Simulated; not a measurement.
# CsI (Pm-3m): the cell at rest

Task: relax CsI (Pm-3m) tightly.

Main program and level: unnamed code; DFT PBEsol, scalar-relativistic, plane waves, PAW.

**1. The structure**

It takes space group Pm-3m (No. 221, cubic). The conventional cell has a = 4.567 Å, b = 4.567 Å, c = 4.567 Å, α = 90.00°, β = 90.00°, γ = 90.00°. Cs has 8 I at 3.95 Å nearest. I has 8 Cs at 3.95 Å nearest. Farther neighbours and most contacts between anions are not listed.

**2. Probe on a coarse mesh**

First a cheap look: the gap decides the mesh and the occupations, the pressure tells how far the cell has to move.

input.yaml

```yaml
crystal:
  lattice:
    - [4.5667, 0.0, 0.0]
    - [0.0, 4.5667, 0.0]
    - [0.0, 0.0, 4.5667]
  atoms:
    - { symbol: Cs, position: [0.0, 0.0, 0.0] }
    - { symbol: I, position: [0.5, 0.5, 0.5] }
kpoints:
  mp_grid: { grid: [4, 4, 4] }
hamiltonian:
  xc: pbesol
scf:
  occupations: { method: gaussian, width: 0.1 }
output:
  forces: true
  stress: true
  eigenvalues: true
```

The run is started by

```
> dft run input.yaml --threads 4 --pin off --max-ram 7168MiB --backend cpu --events-out ev --progress --plain --runs-dir out
```

Numbers of over 12 decimals in the logs are rounded to 6 here.

Output:

```text
Engine: dft, x86_64-unknown-linux-gnu
Pseudopotentials: kind: paw
Pseudopotential: Cs, paw, valence charge 9, recommended cutoff 420 eV (normal), Cs.paw
Pseudopotential: I, paw, valence charge 17, recommended cutoff 420 eV (normal), I.paw
Functional definition: PBEsol
  exchange = pbesol_x
  correlation = pbesol_c
Crystal: 2 atoms, lattice volume = 95.237 Å³
[...]
P = ⅓ Tr σ = -0.4370 GPa (-4.370 kbar)
--- Band table (eV; the first three rows and the last of 10) ---
  k-point 0: bands = [... 9 lower, -3.1628, 3.7790, 3.7790, 3.7790, 7.5802, 7.9633, 7.9633, 11.6315]
  k-point 1: bands = [... 9 lower, -3.1301, 2.9047, 3.7034, 3.7034, 8.3292, 8.7192, 9.2237, 11.4928]
  k-point 2: bands = [... 9 lower, -3.0967, 2.2746, 3.6244, 3.6244, 8.9948, 10.2166, 10.4938, 10.5167]
  k-point 9: bands = [... 9 lower, -3.4208, 2.5400, 2.5400, 2.5400, 10.9343, 10.9343, 10.9343, 11.6892]
[key lines of the parts left out:]
SCF converged after 6 iterations
Free energy (F): -13021.164495 eV
Fermi energy:    5.724781 eV
```

Run time: 1 s. Hardware: 4 threads of Intel Xeon 6975P-C (Granite Rapids), shared host; peak memory 0.4 GiB; 1.7 s of CPU time.

A gap read on the k-mesh alone can miss the band edges.

This step gave:

- pressure: -0.4370 GPa
- gap on the k-mesh: 3.714 eV
- volume per atom: 47.62 Å³
- direct gap on mesh: 3.801 eV

The coarse mesh shows a gap of 3.71 eV and a pressure of -0.4 GPa.

**3. Relaxation**

Harmonic phonons are second derivatives at a point where the forces vanish, and they are wanted at zero stress, so atoms and cell are relaxed first.

input.yaml, the sections that differ from step 2:

```yaml
kpoints:
  mp_grid: { grid: [6, 6, 6] }
scf:
  occupations: { method: gaussian, width: 0.02 }
relax:
  adjacent_minimum: "off"
  f_tol: 0.005
  max_steps: 80
  cell: { stress_tol: 0.05 }
# crystal, hamiltonian, output: as in step 2
```

Output:

```text
[...]
Crystal: 2 atoms, lattice volume = 95.237 Å³
Basis set: ecut = 420 eV, 1863 PW (Γ), exchange–correlation on 64×64×64 points (8 copies of the dense FFT grid, shifted against one another)
Bands: 17, of which v1, the nominal top of the filled ones, is band 13 counted from 1 (12 counted from 0)
Symmetry: 48 space group operations
[...]
k-points: 20 of 216
[...]
SCF iter   1: F=—  HF=-13021.166754 eV  |F-HF|=—  |Δ(HF+E_count)|=         —  Δρ=1.64e-3  dr2=3.29e-3  ethr=1.77e-3  ⟨swp⟩=9.2  Hψ=2050  notcnv=0
[...]
SCF iter   6: F=-13021.167412 eV  HF=-13021.167412 eV  |F-HF|=1.55e-9  |Δ(HF+E_count)|=   7.55e-8  Δρ=7.56e-7  dr2=6.58e-10  ethr=9.25e-11  ⟨swp⟩=4.4  Hψ=1667  notcnv=0
SCF 1 converged in 6 iterations: F = -13021.167412 eV  dr2 = 6.58e-10
[...]
relax step   1: F+E_penalty+E_count = -13021.16741201 eV  Δ(F+E_penalty+E_count) = +0.000e0 eV  max|allowed force component| = 1.303e-28 eV/Å  Δτ_max = 0.0000 Å  P = -0.455 GPa  Ω = 95.237 Å³  (6 SCF iters, dr2 threshold 1.00e-7 eV, accepted)
Crystal: 2 atoms, lattice volume = 94.020 Å³
Basis set: ecut = 420 eV, 1839 PW (Γ), exchange–correlation on 64×64×64 points (8 copies of the dense FFT grid, shifted against one another)
[...]
iter 1 solved again at ethr=1.05e-6 eV; its pass at ethr=3.10e-3 eV (dr2=2.72e-4 eV) is discarded
[...]
SCF iter   5: F=-13021.170420 eV  HF=-13021.170420 eV  |F-HF|=7.26e-9  |Δ(HF+E_count)|=   5.98e-9  Δρ=2.33e-6  dr2=4.58e-9  ethr=7.69e-10  ⟨swp⟩=6.6  Hψ=1588  notcnv=0
SCF 2 converged in 5 iterations: F = -13021.170420 eV  dr2 = 4.58e-9
relax step   2: F+E_penalty+E_count = -13021.17041955 eV  Δ(F+E_penalty+E_count) = -3.008e-3 eV  max|allowed force component| = 6.837e-30 eV/Å  Δτ_max = 0.0000 Å  P = -0.317 GPa  Ω = 94.020 Å³  energy of the carried Pulay correction = +6.757e-5 eV  (5 SCF iters, dr2 threshold 2.00e-7 eV, accepted)
Crystal: 2 atoms, lattice volume = 91.327 Å³
Basis set: ecut = 420 eV, 1791 PW (Γ), exchange–correlation on 64×64×64 points (8 copies of the dense FFT grid, shifted against one another)
[...]
SCF iter   5: F=-13021.173060 eV  HF=-13021.173060 eV  |F-HF|=2.34e-8  |Δ(HF+E_count)|=   9.49e-8  Δρ=3.93e-6  dr2=1.17e-8  ethr=7.69e-10  ⟨swp⟩=7.0  Hψ=1690  notcnv=0
SCF 3 converged in 5 iterations: F = -13021.173060 eV  dr2 = 1.17e-8
relax step   3: F+E_penalty+E_count = -13021.17306035 eV  Δ(F+E_penalty+E_count) = -2.641e-3 eV  max|allowed force component| = 4.339e-30 eV/Å  Δτ_max = 0.0000 Å  P = +0.032 GPa  Ω = 91.327 Å³  energy of the carried Pulay correction = +2.201e-4 eV  (5 SCF iters, dr2 threshold 2.00e-7 eV, accepted)
[...]
SCF iter   1: F=—  HF=-13021.172824 eV  |F-HF|=—  |Δ(HF+E_count)|=         —  Δρ=2.21e-5  dr2=9.21e-8  ethr=1.69e-6  ⟨swp⟩=2.6  Hψ=2787  notcnv=0
eigensolver tolerance schedule: the retry pair's looser diagonalisation over-reported the residual by 4758.16 of it (diagonalisation noise at an unbounded share of the residual, at the tolerance the schedule requests for it); recorded, not acted on — ethr = c·dr2/N_el stays at c = 1.0e-1
[...]
SCF iter   2: F=—  HF=-13021.172829 eV  |F-HF|=—  |Δ(HF+E_count)|=   4.29e-6  Δρ=1.09e-5  dr2=2.63e-8  ethr=3.54e-10  ⟨swp⟩=3.0  Hψ=760  notcnv=0
[...]
SCF iter   5: F=-13021.172829 eV  HF=-13021.172829 eV  |F-HF|=1.46e-11  |Δ(HF+E_count)|=  2.16e-10  Δρ=1.06e-7  dr2=1.09e-11  ethr=1.00e-12  ⟨swp⟩=5.8  Hψ=1963  notcnv=0
SCF 4 converged in 5 iterations: F = -13021.172829 eV  dr2 = 1.09e-11
relax step   4: F+E_penalty+E_count = -13021.17282876 eV  Δ(F+E_penalty+E_count) = +2.316e-4 eV  max|allowed force component| = 2.202e-30 eV/Å  Δτ_max = 0.0000 Å  P = +0.032 GPa  Ω = 91.327 Å³  stress off target by 3.24e-2 GPa  SCF on the basis re-selected at this cell (its energy is not comparable with the rows above)  (5 SCF iters)
basis re-selected at this cell: Δ(F+E_penalty+E_count) = +2.316e-4 eV, ΔP = +0.001 GPa vs the last step (what re-selecting the basis moved, of the pressure what is left beyond the Pulay correction that the steps carried, after the strain that the cell walked since its last selection, with what the two solves' SCF thresholds leave and, on support functions, any second-order correction that the steps lacked; it is no m [...]
SCF converged after 5 iterations
Free energy (F): -13021.172829 eV
[...]
Internal energy: -13021.172829 eV  (E = F + TS)
E sigma→0 (E₀):  -13021.172829 eV
Fermi energy:    6.179211 eV
[...]
--- Stress (GPa, compression-positive) ---
        0.032440      -0.000000       0.000000
       -0.000000       0.032440       0.000000
        0.000000       0.000000       0.032440
  P = ⅓ Tr σ = 0.0324 GPa (0.324 kbar)
--- Band table (eV; the first three rows and the last of 20) ---
  k-point 0: bands = [... 9 lower, -2.7175, 4.1737, 4.1737, 4.1737, 8.1061, 8.2805, 8.2805, 12.1102]
  k-point 1: bands = [... 9 lower, -2.6982, 3.6500, 4.1285, 4.1285, 8.4522, 8.6797, 8.9774, 12.0002]
  k-point 2: bands = [... 9 lower, -2.6590, 2.8754, 4.0350, 4.0350, 8.9305, 9.8980, 10.3814, 11.6318]
  k-point 19: bands = [... 9 lower, -3.0067, 2.8188, 2.8188, 2.8188, 11.4602, 11.4602, 11.4602, 12.2779]
--- Relaxed structure (3 steps of the walk, 3 accepted, 1 SCFs on fresh bases) ---
  F+E_penalty+E_count = -13021.17282876 eV   max|allowed force component| = 2.202e-30 eV/Å   (the final SCF, on the basis selected at the relaxed cell)
  cell:  # Å, volume = 91.3271 Å³
    - [4.503324, 0, 0]
    - [0, 4.503324, 0]
    - [0, 0, 4.503324]
  atoms:
    - { symbol: Cs, position: [0, 0, 0] }
    - { symbol: I, position: [0.5, 0.5, 0.5] }
```

Elapsed: 5.7 s, on 4 threads; peak memory 0.44 GiB; 11 s of CPU time.

The steps of the relaxation:

```tsv
step	energy less that of the first step (eV)	largest force component (eV/Å)	pressure (GPa)	volume (Å³)
1	0.0000	0.0000	-0.45	95.24
2	-0.0030	0.0000	-0.32	94.02
3	-0.0056	0.0000	0.03	91.33
4*	-0.0054	0.0000	0.03	91.33
```

Relaxation steps marked * repeat the geometry before them on a plane-wave basis chosen anew for their cell, so energy and pressure can jump there.

Forces are held to the 48 operations that the run works with; a distortion that breaks them can't arise in this run.

```tsv
conventional cell, symmetrised	before	after	change
a (Å)	4.567	4.503	-1.4 %
b (Å)	4.567	4.503	-1.4 %
c (Å)	4.567	4.503	-1.4 %
volume (Å³/atom)	47.62	45.66	-4.1 %
```

Final coordinates:

```
Cs I
1.0
     4.50332    0.00000    0.00000
     0.00000    4.50332    0.00000
     0.00000    0.00000    4.50332
Cs I
1 1
Direct
  0.00000 0.00000 0.00000
  0.50000 0.50000 0.50000
```

This step gave:

```
pressure           : 0.03244 GPa
gap on the k-mesh  : 3.854 eV
volume per atom    : 45.66 Å³
direct gap on mesh : 3.932 eV
```

In this step the volume went from 47.62 to 45.66 Å³/atom.

**4. Tight relaxation**

Phonons need a cell at rest on their own settings, so the relaxation is repeated with tight tolerances on forces and stress on the k mesh and occupations of the first response run.

input.yaml, the sections that differ from step 3:

```yaml
crystal:
  lattice:
    - [4.5033237172, 0.0, 0.0]
    - [0.0, 4.5033237172, 0.0]
    - [0.0, 0.0, 4.5033237172]
  atoms:
    - { symbol: Cs, position: [0.0, 0.0, 0.0] }
    - { symbol: I, position: [0.5, 0.5, 0.5] }
scf:
  occupations: { method: fixed }
relax:
  adjacent_minimum: "off"
  f_tol: 0.001
  max_steps: 60
  cell: { stress_tol: 0.01 }
# kpoints, hamiltonian, output: as in step 3
```

Output:

```text
[...]
Crystal: 2 atoms, lattice volume = 91.327 Å³
Basis set: ecut = 420 eV, 1791 PW (Γ), exchange–correlation on 64×64×64 points (8 copies of the dense FFT grid, shifted against one another)
Bands: 17, of which v1, the nominal top of the filled ones, is band 13 counted from 1 (12 counted from 0)
Symmetry: 48 space group operations
[...]
k-points: 20 of 216
[...]
k-point 2: bands = [... 9 lower, -2.6866, 2.8565, 4.0121, 4.0121, 8.9096, 9.8646, 10.3505, 11.6081]
  k-point 19: bands = [... 9 lower, -3.0317, 2.8016, 2.8016, 2.8016, 11.4279, 11.4279, 11.4279, 12.2418]
--- Relaxed structure (3 steps of the walk, 3 accepted, 1 SCFs on fresh bases) ---
[...]
cell:  # Å, volume = 91.5569 Å³
    - [4.507098, 0, 0]
    - [0, 4.507098, 0]
    - [0, 0, 4.507098]
  atoms:
    - { symbol: Cs, position: [0, 0, 0] }
    - { symbol: I, position: [0.5, 0.5, 0.5] }
[key lines of the parts left out:]
SCF converged after 7 iterations
Free energy (F): -13021.172855 eV
Fermi energy:    4.228313 eV
P = ⅓ Tr σ = 0.0000 GPa (0.000 kbar)
```

The job ended after 5.6 s (4 threads; peak memory 0.4 GiB).

Little changed from the start: no atom moved by 0.005 Å and no cell edge by 0.1 %.

This step gave:

```yaml
pressure: 2.06e-5 GPa
gap_on_the_k_mesh: 3.845 eV
volume_per_atom: 45.78 Å³
direct_gap_on_mesh: 3.924 eV
```

The forces vanish by symmetry and the pressure is 0.000 GPa, within the tolerances set. The cell now holds 45.78 Å³/atom.

**5. Summary of results**

```
space group after relaxation (within 0.01 Å) : Pm-3m
lattice constant a                           : 4.507 Å
lattice constant b                           : 4.507 Å
lattice constant c                           : 4.507 Å
volume per atom                              : 45.8 Å³
gap on the k-mesh                            : 3.85 eV
```

The forces vanish by symmetry and the pressure is 0.000 GPa, within the tolerances set. The cell now holds 45.78 Å³/atom. The relaxation keeps the symmetry of its start, so it says nothing on stability against lower symmetry. Spin-orbit coupling is left out, which can matter for the heavy elements here.

[Logs are printed without paths, hosts, clocks, repeated set-up lines and the standing remarks that a program may print on its own settings, such as how far it seeks lower states.]

[Hosts, paths, dates, database ids (printed as entryN), source tags and the programs' standing remarks are cut or masked in the printed files.]
